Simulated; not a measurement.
# ZnSb2O4 (P4_2/mbc): relaxation for a chemical potential

Aim: the relaxed structure and energy per atom of ZnSb2O4 (P4_2/mbc), a reference for formation energies.

Program: an electronic-structure code. Level of theory: plane-wave PAW DFT, r2SCAN; relaxation of a reference phase for chemical potentials; PAW set soft_1. Results are calculated unless marked as measured.

**1. The structure**

Symmetry: P4_2/mbc, No. 135, tetragonal system. The conventional cell has a = 8.534 Å, b = 8.534 Å, c = 5.952 Å, α = 90.00°, β = 90.00°, γ = 90.00°. Nearest to Zn lie 6 O at 2.07 to 2.17 Å. Nearest to Sb lie 3 O at 1.95 to 2.00 Å. Nearest to O lie 1 Sb at 1.95 Å and 2 Zn at 2.07 Å. Nearest to O lie 2 Sb at 2.00 Å and 1 Zn at 2.17 Å. Farther neighbours and most contacts between anions are not listed.

**2. Reference phase**

Lattice and positions are set free, within the symmetry that the program keeps.

r2scan/input.yaml

```yaml
crystal:
  lattice:
    - [8.5336034, 0.0, 0.0]
    - [0.0, 8.5336034, 0.0]
    - [0.0, 0.0, 5.9522532]
  atoms:
    - { symbol: Zn, position: [0.5, 0.0, 0.25] }
    - { symbol: Zn, position: [0.0, 0.5, 0.75] }
    - { symbol: Zn, position: [0.5, 0.0, 0.75] }
    - { symbol: Zn, position: [0.0, 0.5, 0.25] }
    - { symbol: Sb, position: [0.83665861, 0.82284939, 0.0] }
    - { symbol: Sb, position: [0.82284939, 0.16334139, 0.5] }
    - { symbol: Sb, position: [0.17715061, 0.83665861, 0.5] }
    - { symbol: Sb, position: [0.16334139, 0.17715061, 0.0] }
    - { symbol: Sb, position: [0.33665861, 0.67715061, 0.0] }
    - { symbol: Sb, position: [0.66334139, 0.32284939, 0.0] }
    - { symbol: Sb, position: [0.67715061, 0.66334139, 0.5] }
    - { symbol: Sb, position: [0.32284939, 0.33665861, 0.5] }
    - { symbol: O, position: [0.40473687, 0.85988564, 0.5] }
    - { symbol: O, position: [0.59526313, 0.14011436, 0.5] }
    - { symbol: O, position: [0.14011436, 0.40473687, 0.0] }
    - { symbol: O, position: [0.85988564, 0.59526313, 0.0] }
    - { symbol: O, position: [0.35988564, 0.90473687, 0.0] }
    - { symbol: O, position: [0.90473687, 0.64011436, 0.5] }
    - { symbol: O, position: [0.09526313, 0.35988564, 0.5] }
    - { symbol: O, position: [0.64011436, 0.09526313, 0.0] }
    - { symbol: O, position: [0.18008774, 0.68008774, 0.75] }
    - { symbol: O, position: [0.68008774, 0.81991226, 0.25] }
    - { symbol: O, position: [0.31991226, 0.18008774, 0.25] }
    - { symbol: O, position: [0.81991226, 0.31991226, 0.75] }
    - { symbol: O, position: [0.18008774, 0.68008774, 0.25] }
    - { symbol: O, position: [0.68008774, 0.81991226, 0.75] }
    - { symbol: O, position: [0.31991226, 0.18008774, 0.75] }
    - { symbol: O, position: [0.81991226, 0.31991226, 0.25] }
basis:
  ecutwfc: 500
  xc_grid: 2
hamiltonian:
  xc: r2scan
  pseudopotentials: { kind: paw, paw: { folder: soft_1 } }
kpoints:
  mp_grid: { grid: [3, 3, 5] }
scf:
  occupations: { method: fermi_dirac, width: 0.01 }
  max_iter: 150
output:
  forces: true
  stress: true
relax:
  f_tol: 0.01
  max_steps: 60
  cell: {}
checkpoint:
  write: "../r2scan.run"
  compress: false
  write_wavefunctions: false
  write_every: 100000
```

Command:

```sh
dft run input.yaml --threads 4 --pin off --max-ram 6594MiB --backend cpu --events-out ev --progress --plain --runs-dir out
```

Numbers of over 12 decimals in the logs are rounded to 6 here.

Output:

```text
[... repeated set-up lines and file paths are left out, and long positions are rounded to six places ...]
Engine: dft, aarch64-unknown-linux-gnu
Pseudopotentials: kind: paw
Pseudopotential: Zn, paw, valence charge 12, recommended cutoff 500 eV (meta_gga), soft_1/Zn.paw
Pseudopotential: Sb, paw, valence charge 15, recommended cutoff 500 eV (meta_gga), soft_1/Sb.paw
Pseudopotential: O, paw, valence charge 6, recommended cutoff 500 eV (meta_gga), soft_1/O.paw
Functional definition: r2SCAN
  parameter k0 = 0.174
  parameter k1 = 0.065
  parameter a1 = 4.9479
  exchange = r2scan_x(k0 = k0, k1 = k1, a1 = a1)
  correlation = r2scan_c
Crystal: 28 atoms, lattice volume = 433.457 Å³
Basis set: ecut = 500 eV, 10965 PW (Γ), exchange–correlation on 128×128×90 points (8 copies of the dense FFT grid, shifted against one another)
Bands: 160, of which v1, the nominal top of the filled ones, is band 132 counted from 1 (131 counted from 0)
Symmetry: 16 space group operations
Space group: P42/mbc (ITA 135), of the structure as read, at distance tolerance 7.6e-5 Å
k-points: 9 of 45
Non-local potential: Zn, projectors of the file, l = 0: 2, l = 1: 2, l = 2: 3, l = 3: 1
Non-local potential: Sb, projectors of the file, l = 0: 2, l = 1: 2, l = 2: 2, l = 3: 1
Non-local potential: O, projectors of the file, l = 0: 2, l = 1: 2, l = 2: 1
PAW form: soft (Blöchl's): semilocal exchange-correlation on the pseudo side does not see the compensation charge
PAW frozen core: Zn, regenerated for the run's functional (the file was generated under x = pbe(κ = 0.804, μ = 0.219515), c = pbe(β = 0.066725))
PAW frozen core: Sb, regenerated for the run's functional (the file was generated under x = pbe(κ = 0.804, μ = 0.219515), c = pbe(β = 0.066725))
PAW frozen core: O, regenerated for the run's functional (the file was generated under x = pbe(κ = 0.804, μ = 0.219515), c = pbe(β = 0.066725))
PAW one-centre angular grid: Zn, 590 points (default); XC on 160 Gauss nodes
PAW one-centre angular grid: Sb, 590 points (default); XC on 160 Gauss nodes
PAW one-centre angular grid: O, 302 points (default); XC on 160 Gauss nodes
Initial density: superposition of atomic densities (chi_scale 0.1, normalization cell, long waves kept (reshape's long-wave potential 0.17 eV rms))
Initial wavefunctions: pseudopotential atomic-orbital guess
Functional: x = r2scan, c = r2scan; τ floored in thin density (d = 2e-4 eV/Å³)
SCF iter   1: F=—  HF=-74396.597810 eV  |F-HF|=—  |Δ(HF+E_count)|=         —  Δρ=8.10e-2  dr2=2.04e1  dr2_τ=1.39e0  ethr=3.10e-3  ⟨swp⟩=6.0  Hψ=5755  notcnv=0
preconditioner: auto → Resta (q_TF=auto, 2.512 Å⁻¹)  ε∞=4.3  [insulator: Δε(μ)=3.199 eV  Ē_g=13.372 eV  σ=0.010 eV  W_gap=1.00  n_scr=112 (ndim 8)  ℏωp=24.2 eV  f_vac=0.031  D(μ)=0.00/eV (n_scr^D=0)  ε∞_Penn≈4.3]
SCF iter   2: F=—  HF=-74393.368883 eV  |F-HF|=—  |Δ(HF+E_count)|=    3.23e0  Δρ=3.15e-2  dr2=3.31e0  dr2_τ=1.70e-1  ethr=3.10e-3  ⟨swp⟩=2.1  Hψ=2440  notcnv=0  defer=195
SCF iter   3: F=—  HF=-74393.371173 eV  |F-HF|=—  |Δ(HF+E_count)|=   2.29e-3  Δρ=1.50e-2  dr2=7.96e-1  dr2_τ=2.45e-2  ethr=1.25e-3  ⟨swp⟩=2.1  Hψ=2255  notcnv=0  defer=130
automatic band count: iteration 3 solves 153 bands in place of 160: the levels show a gap, and the empty bands left out lie too high to hold charge; the band table lists the bands solved (type scf.n_extra_bands for more)
SCF iter   4: F=—  HF=-74393.456141 eV  |F-HF|=—  |Δ(HF+E_count)|=   8.50e-2  Δρ=6.33e-3  dr2=9.21e-2  dr2_τ=2.57e-3  ethr=3.02e-4  ⟨swp⟩=2.1  Hψ=2358  notcnv=0  defer=130
SCF iter   5: F=—  HF=-74393.506860 eV  |F-HF|=—  |Δ(HF+E_count)|=   5.07e-2  Δρ=3.60e-3  dr2=3.46e-2  dr2_τ=4.73e-3  ethr=3.49e-5  ⟨swp⟩=3.0  Hψ=2252  notcnv=0  defer=130
SCF iter   6: F=—  HF=-74393.498409 eV  |F-HF|=—  |Δ(HF+E_count)|=   8.45e-3  Δρ=7.50e-4  dr2=1.73e-3  dr2_τ=1.06e-4  ethr=1.31e-5  ⟨swp⟩=2.0  Hψ=2110  notcnv=0  defer=130
SCF iter   7: F=—  HF=-74393.499251 eV  |F-HF|=—  |Δ(HF+E_count)|=   8.42e-4  Δρ=2.74e-4  dr2=2.62e-4  dr2_τ=1.98e-5  ethr=6.57e-7  ⟨swp⟩=2.0  Hψ=2228  notcnv=0  defer=130
SCF iter   8: F=—  HF=-74393.499430 eV  |F-HF|=—  |Δ(HF+E_count)|=   1.79e-4  Δρ=1.92e-4  dr2=1.29e-4  dr2_τ=1.39e-5  ethr=9.93e-8  ⟨swp⟩=2.0  Hψ=2075  notcnv=0  defer=130
SCF iter   9: F=—  HF=-74393.499431 eV  |F-HF|=—  |Δ(HF+E_count)|=   8.50e-7  Δρ=3.86e-5  dr2=6.46e-6  dr2_τ=3.42e-7  ethr=4.89e-8  ⟨swp⟩=2.0  Hψ=2075  notcnv=0  defer=130
SCF iter  10: F=—  HF=-74393.499693 eV  |F-HF|=—  |Δ(HF+E_count)|=   2.62e-4  Δρ=1.20e-5  dr2=4.03e-7  dr2_τ=1.81e-8  ethr=2.45e-9  ⟨swp⟩=2.0  Hψ=1965  notcnv=0  defer=130
SCF iter  11: F=-74393.499693 eV  HF=-74393.499693 eV  |F-HF|=2.50e-8  |Δ(HF+E_count)|=   4.09e-7  Δρ=2.94e-6  dr2=3.86e-8  dr2_τ=1.62e-9  ethr=3.79e-11  ⟨swp⟩=5.0  Hψ=5250  notcnv=0
SCF 1 converged in 11 iterations: F = -74393.499693 eV  dr2 = 3.86e-8
  greatest PAW one-centre occupation: 0.996 electrons in one spin orbital (limit 2), on the Sb atom at site 7 (counted from 0), in its partial waves of l = 2
relax step   1: F+E_penalty+E_count = -74393.49969343 eV  Δ(F+E_penalty+E_count) = +0.000e0 eV  max|allowed force component| = 1.281e-1 eV/Å  Δτ_max = 0.0000 Å  P = -0.293 GPa  Ω = 433.457 Å³  (11 SCF iters, dr2 threshold 1.00e-7 eV, accepted)
[... the SCF cycles and remarks between the steps are left out from here to the last step ...]
relax step   2: F+E_penalty+E_count = -74393.50135314 eV  Δ(F+E_penalty+E_count) = -1.660e-3 eV  max|allowed force component| = 5.685e-2 eV/Å  Δτ_max = 0.0123 Å  P = -0.044 GPa  Ω = 435.216 Å³  energy of the carried Pulay correction = -1.068e-3 eV  (6 SCF iters, dr2 threshold 1.03e-6 eV, accepted)
relax step   3: F+E_penalty+E_count = -74393.50495822 eV  Δ(F+E_penalty+E_count) = -3.605e-3 eV  max|allowed force component| = 1.798e-2 eV/Å  Δτ_max = 0.0056 Å  P = -0.001 GPa  Ω = 434.518 Å³  energy of the carried Pulay correction = -6.444e-4 eV  (6 SCF iters, dr2 threshold 2.02e-7 eV, accepted)
relax step   4: F+E_penalty+E_count = -74393.50599658 eV  Δ(F+E_penalty+E_count) = -1.038e-3 eV  max|allowed force component| = 1.439e-2 eV/Å  Δτ_max = 0.0060 Å  P = -0.012 GPa  Ω = 434.986 Å³  energy of the carried Pulay correction = -9.285e-4 eV  (7 SCF iters, dr2 threshold 2.02e-8 eV, accepted)
relax step   5: F+E_penalty+E_count = -74393.50577534 eV  Δ(F+E_penalty+E_count) = +2.212e-4 eV  max|allowed force component| = 1.724e-2 eV/Å  Δτ_max = 0.0072 Å  P = +0.057 GPa  Ω = 435.156 Å³  energy of the carried Pulay correction = -1.031e-3 eV  (7 SCF iters, dr2 threshold 1.29e-8 eV, rejected (line search))
relax step   6: F+E_penalty+E_count = -74393.50606264 eV  Δ(F+E_penalty+E_count) = -6.606e-5 eV  max|allowed force component| = 3.178e-3 eV/Å  Δτ_max = 0.0036 Å  P = -0.000 GPa  Ω = 435.329 Å³  energy of the carried Pulay correction = -1.136e-3 eV  (9 SCF iters, accepted)
Initial wavefunctions: pseudopotential atomic-orbital guess (no wavefunctions were taken with the density)
iter 1 solved again at ethr=1.59e-7 eV; its pass at ethr=3.10e-3 eV (dr2=4.19e-4 eV) is discarded
SCF iter   1: F=—  HF=-74393.506948 eV  |F-HF|=—  |Δ(HF+E_count)|=         —  Δρ=3.36e-5  dr2=2.07e-7  dr2_τ=3.62e-7  ethr=1.59e-7  ⟨swp⟩=4.3  Hψ=11468  notcnv=0
eigensolver tolerance schedule: the retry pair's looser diagonalisation over-reported the residual by 2028.60 of it (diagonalisation noise at 0.12 of the residual, at the tolerance the schedule requests for it); [...]
SCF iter   2: F=—  HF=-74393.507243 eV  |F-HF|=—  |Δ(HF+E_count)|=   2.95e-4  Δρ=1.80e-5  dr2=1.22e-7  dr2_τ=3.55e-7  ethr=7.83e-11  ⟨swp⟩=2.0  Hψ=2342  notcnv=0
SCF iter   3: F=—  HF=-74393.507249 eV  |F-HF|=—  |Δ(HF+E_count)|=   5.60e-6  Δρ=3.84e-6  dr2=2.17e-8  dr2_τ=7.51e-9  ethr=4.61e-11  ⟨swp⟩=2.0  Hψ=2194  notcnv=0
SCF iter   4: F=—  HF=-74393.507249 eV  |F-HF|=—  |Δ(HF+E_count)|=   7.52e-8  Δρ=5.47e-7  dr2=4.84e-10  dr2_τ=2.78e-10  ethr=8.22e-12  ⟨swp⟩=2.0  Hψ=2088  notcnv=0
SCF iter   5: F=-74393.507249 eV  HF=-74393.507249 eV  |F-HF|=4.37e-10  |Δ(HF+E_count)|=   2.74e-9  Δρ=2.72e-7  dr2=1.06e-10  dr2_τ=4.81e-11  ethr=1.00e-12  ⟨swp⟩=4.8  Hψ=4864  notcnv=0
SCF 7 converged in 5 iterations: F = -74393.507249 eV  dr2 = 1.06e-10
relax step   7: F+E_penalty+E_count = -74393.50724883 eV  Δ(F+E_penalty+E_count) = -1.186e-3 eV  max|allowed force component| = 3.220e-3 eV/Å  Δτ_max = 0.0000 Å  P = -0.001 GPa  Ω = 435.329 Å³  stress off target by 3.37e-3 GPa  SCF on the basis re-selected at this cell (its energy is not comparable with the rows above)  (5 SCF iters)
basis re-selected at this cell: Δ(F+E_penalty+E_count) = -1.186e-3 eV, ΔP = -0.000 GPa vs the last step (what re-selecting the basis moved, of the pressure what is left beyond the Pulay correction that the steps carried, after the strain that the cell walked [...]
SCF converged after 5 iterations
Free energy (F): -74393.507249 eV
Harris-Foulkes:  -74393.507249 eV  (|F-HF|=4.37e-10)
Internal energy: -74393.507249 eV  (E = F + TS)
E sigma→0 (E₀):  -74393.507249 eV
Fermi energy:    8.650656 eV
--- Per-component energies (eV) ---
  E_band       = -1611.993788
  E_kinetic    = 4593.837802
  E_local      = -29340.788434  (includes V_loc(G=0)·N_el)
  E_nonlocal   = 7286.577585
  E_hartree    = 11855.210584
  E_xc         = -2140.016832
  E_vxc        = -2600.731198  (∫ρ·V_xc dr)
  E_paw        = -46842.077244  (= ΣΔE_a)
  E_vpaw       = -5421.000491  (= ΣTr[D̂ρ^β])
  E_aug_tail   = 0.004998  (compensation charges beyond the density's cutoff)
  E_vtau       = 159.684936  (kinetic-family band-sum trace: ∫τ·v_τ [+ j·A + Jᵃ·Aᵃ] dr)
  E_ewald      = -19809.062639
  E_core_change = 2.806930  (= ΣΔE_core)
  E_smearing   = -0.000000  (= −TS)
  E_closure    = 0.000000  (closes the sum)
  Σ components = -74393.507249   (vs F -74393.507249, Δ=0.00e0)
--- Forces (eV/Å), atoms counted from 1 ---
  atom   1  Zn     0.00000000     0.00000000    -0.00000000
  atom   2  Zn     0.00000000    -0.00000000    -0.00000000
  atom   3  Zn    -0.00000000    -0.00000000     0.00000000
  atom   4  Zn    -0.00000000     0.00000000     0.00000000
  atom   5  Sb    -0.00321960     0.00001448     0.00000000
  atom   6  Sb     0.00001448     0.00321960     0.00000000
  atom   7  Sb    -0.00001448    -0.00321960    -0.00000000
  atom   8  Sb     0.00321960    -0.00001448    -0.00000000
  atom   9  Sb    -0.00321960    -0.00001448     0.00000000
  atom  10  Sb     0.00321960     0.00001448     0.00000000
  atom  11  Sb    -0.00001448     0.00321960    -0.00000000
  atom  12  Sb     0.00001448    -0.00321960     0.00000000
  atom  13  O     -0.00031021     0.00237089     0.00000000
  atom  14  O      0.00031021    -0.00237089    -0.00000000
  atom  15  O     -0.00237089    -0.00031021    -0.00000000
  atom  16  O      0.00237089     0.00031021     0.00000000
  atom  17  O      0.00237089    -0.00031021     0.00000000
  atom  18  O     -0.00031021    -0.00237089     0.00000000
  atom  19  O      0.00031021     0.00237089    -0.00000000
  atom  20  O     -0.00237089     0.00031021    -0.00000000
  atom  21  O      0.00184914     0.00184914     0.00000000
  atom  22  O      0.00184914    -0.00184914    -0.00000000
  atom  23  O     -0.00184914     0.00184914    -0.00000000
  atom  24  O     -0.00184914    -0.00184914    -0.00000000
  atom  25  O      0.00184914     0.00184914     0.00000000
  atom  26  O      0.00184914    -0.00184914     0.00000000
  atom  27  O     -0.00184914     0.00184914     0.00000000
  atom  28  O     -0.00184914    -0.00184914    -0.00000000
  max |Σ_I F_I| component: 2.06e-18 eV/Å
--- Stress (GPa, compression-positive) ---
        0.000766       0.000000       0.000000
        0.000000       0.000766      -0.000000
        0.000000      -0.000000      -0.003366
  P = ⅓ Tr σ = -0.0006 GPa (-0.006 kbar)
--- Relaxed structure (6 steps of the walk, 5 accepted, 1 SCFs on fresh bases) ---
  F+E_penalty+E_count = -74393.50724883 eV   max|allowed force component| = 3.220e-3 eV/Å   (the final SCF, on the basis selected at the relaxed cell)
  cell:  # Å, volume = 435.3291 Å³
    - [8.555228, 0, 0]
    - [0, 8.555228, 0]
    - [0, 0, 5.947775]
  atoms:
    - { symbol: Zn, position: [0.500000, 0, 0.250000] }
    - { symbol: Zn, position: [0, 0.500000, 0.75] }
    - { symbol: Zn, position: [0.500000, 0, 0.75] }
    - { symbol: Zn, position: [0, 0.500000, 0.250000] }
    - { symbol: Sb, position: [0.836753, 0.821781, 0] }
    - { symbol: Sb, position: [0.821781, 0.163247, 0.500000] }
    - { symbol: Sb, position: [0.178219, 0.836753, 0.500000] }
    - { symbol: Sb, position: [0.163247, 0.178219, 0] }
    - { symbol: Sb, position: [0.336753, 0.678219, 0] }
    - { symbol: Sb, position: [0.663247, 0.321781, 0] }
    - { symbol: Sb, position: [0.678219, 0.663247, 0.500000] }
    - { symbol: Sb, position: [0.321781, 0.336753, 0.500000] }
    - { symbol: O, position: [0.404308, 0.861804, 0.500000] }
    - { symbol: O, position: [0.595692, 0.138196, 0.500000] }
    - { symbol: O, position: [0.138196, 0.404308, 0] }
    - { symbol: O, position: [0.861804, 0.595692, 0] }
    - { symbol: O, position: [0.361804, 0.904308, 0] }
    - { symbol: O, position: [0.904308, 0.638196, 0.500000] }
    - { symbol: O, position: [0.095692, 0.361804, 0.500000] }
    - { symbol: O, position: [0.638196, 0.095692, 0] }
    - { symbol: O, position: [0.180699, 0.680699, 0.75] }
    - { symbol: O, position: [0.680699, 0.819301, 0.250000] }
    - { symbol: O, position: [0.319301, 0.180699, 0.250000] }
    - { symbol: O, position: [0.819301, 0.319301, 0.75] }
    - { symbol: O, position: [0.180699, 0.680699, 0.250000] }
    - { symbol: O, position: [0.680699, 0.819301, 0.75] }
    - { symbol: O, position: [0.319301, 0.180699, 0.75] }
    - { symbol: O, position: [0.819301, 0.319301, 0.250000] }
```

Run time: 1.7 min. Hardware: 4 threads of Arm Neoverse V2, shared host; peak memory 2.3 GiB; 6.7 min of CPU time.

The steps of the relaxation:

```tsv
step	energy less that of the first step (eV)	largest force component (eV/Å)	pressure (GPa)	volume (Å³)
1	0.0000	0.1281	-0.29	433.46
2	-0.0017	0.0568	-0.04	435.22
3	-0.0053	0.0180	0.00	434.52
4	-0.0063	0.0144	-0.01	434.99
5	-0.0061	0.0172	0.06	435.16
6	-0.0064	0.0032	0.00	435.33
7*	-0.0076	0.0032	0.00	435.33
```

Relaxation steps marked * repeat the geometry before them on a plane-wave basis chosen anew for their cell, so energy and pressure can jump there. Relaxation step 5 was tried and not accepted.

Forces are held to the 16 operations that the run works with; a distortion that breaks them can't arise in this run.

```tsv
conventional cell, symmetrised	before	after	change
a (Å)	8.534	8.555	+0.3 %
b (Å)	8.534	8.555	+0.3 %
c (Å)	5.952	5.948	-0.1 %
volume (Å³/atom)	15.48	15.55	+0.4 %
```

The atoms that moved most (Å, as changes of fractional coordinates times the final cell):

```tsv
atom	dx	dy	dz	length
O18	-0.004	-0.016	0.000	0.017
O20	-0.016	0.004	0.000	0.017
O15	-0.016	-0.004	0.000	0.017
O17	0.016	-0.004	0.000	0.017
O19	0.004	0.016	0.000	0.017
O14	0.004	-0.016	0.000	0.017
O13	-0.004	0.016	0.000	0.017
O16	0.016	0.004	0.000	0.017
```

Final coordinates:

```xyz
28
Lattice="8.5552 0.0000 0.0000 0.0000 8.5552 0.0000 0.0000 0.0000 5.9478" Properties=species:S:1:pos:R:3 pbc="T T T"
Zn    4.2776    0.0000    1.4869
Zn    0.0000    4.2776    4.4608
Zn    4.2776    0.0000    4.4608
Zn    0.0000    4.2776    1.4869
Sb    7.1586    7.0305    0.0000
Sb    7.0305    1.3966    2.9739
Sb    1.5247    7.1586    2.9739
Sb    1.3966    1.5247    0.0000
Sb    2.8810    5.8023    0.0000
Sb    5.6742    2.7529    0.0000
Sb    5.8023    5.6742    2.9739
Sb    2.7529    2.8810    2.9739
O     3.4589    7.3729    2.9739
O     5.0963    1.1823    2.9739
O     1.1823    3.4589    0.0000
O     7.3729    5.0963    0.0000
O     3.0953    7.7366    0.0000
O     7.7366    5.4599    2.9739
O     0.8187    3.0953    2.9739
O     5.4599    0.8187    0.0000
O     1.5459    5.8235    4.4608
O     5.8235    7.0093    1.4869
O     2.7317    1.5459    1.4869
O     7.0093    2.7317    4.4608
O     1.5459    5.8235    1.4869
O     5.8235    7.0093    4.4608
O     2.7317    1.5459    4.4608
O     7.0093    2.7317    1.4869
```

Numbers from this step:

* energy per atom on the program's zero: -2656.9110 eV

The relaxation ends with a largest force component of 0.0032 eV/Å and a pressure of 0.00 GPa.

**3. What came out**

| Item | Value |
| --- | --- |
| formation energy from Zn (hcp), Sb (A7 rhombohedral) and O (O2 molecule) | -1.478 eV/atom |
| volume per atom, start and end | 15.48 and 15.55 Å³ |
| cell vectors at the end, lengths | 8.555, 8.555, 5.948 Å |

**Reading.** The cell grew by 0.4 % in volume. First to last step the energy falls by 0.008 eV, across changes of basis; the largest move, 0.017 Å, is that of O18 and 7 other atoms alike. The energy per atom is on the program's own zero and has a meaning only in differences between runs alike.

[Logs are printed without paths, hosts, clocks, repeated set-up lines and the standing remarks that a program may print on its own settings, such as how far it seeks lower states.]

[Elemental Th, Pa, Ac and Ra were run at their measured lattice, without relaxation.]

[Hosts, paths, dates, database ids (printed as entryN), source tags and the programs' standing remarks are cut or masked in the printed files.]
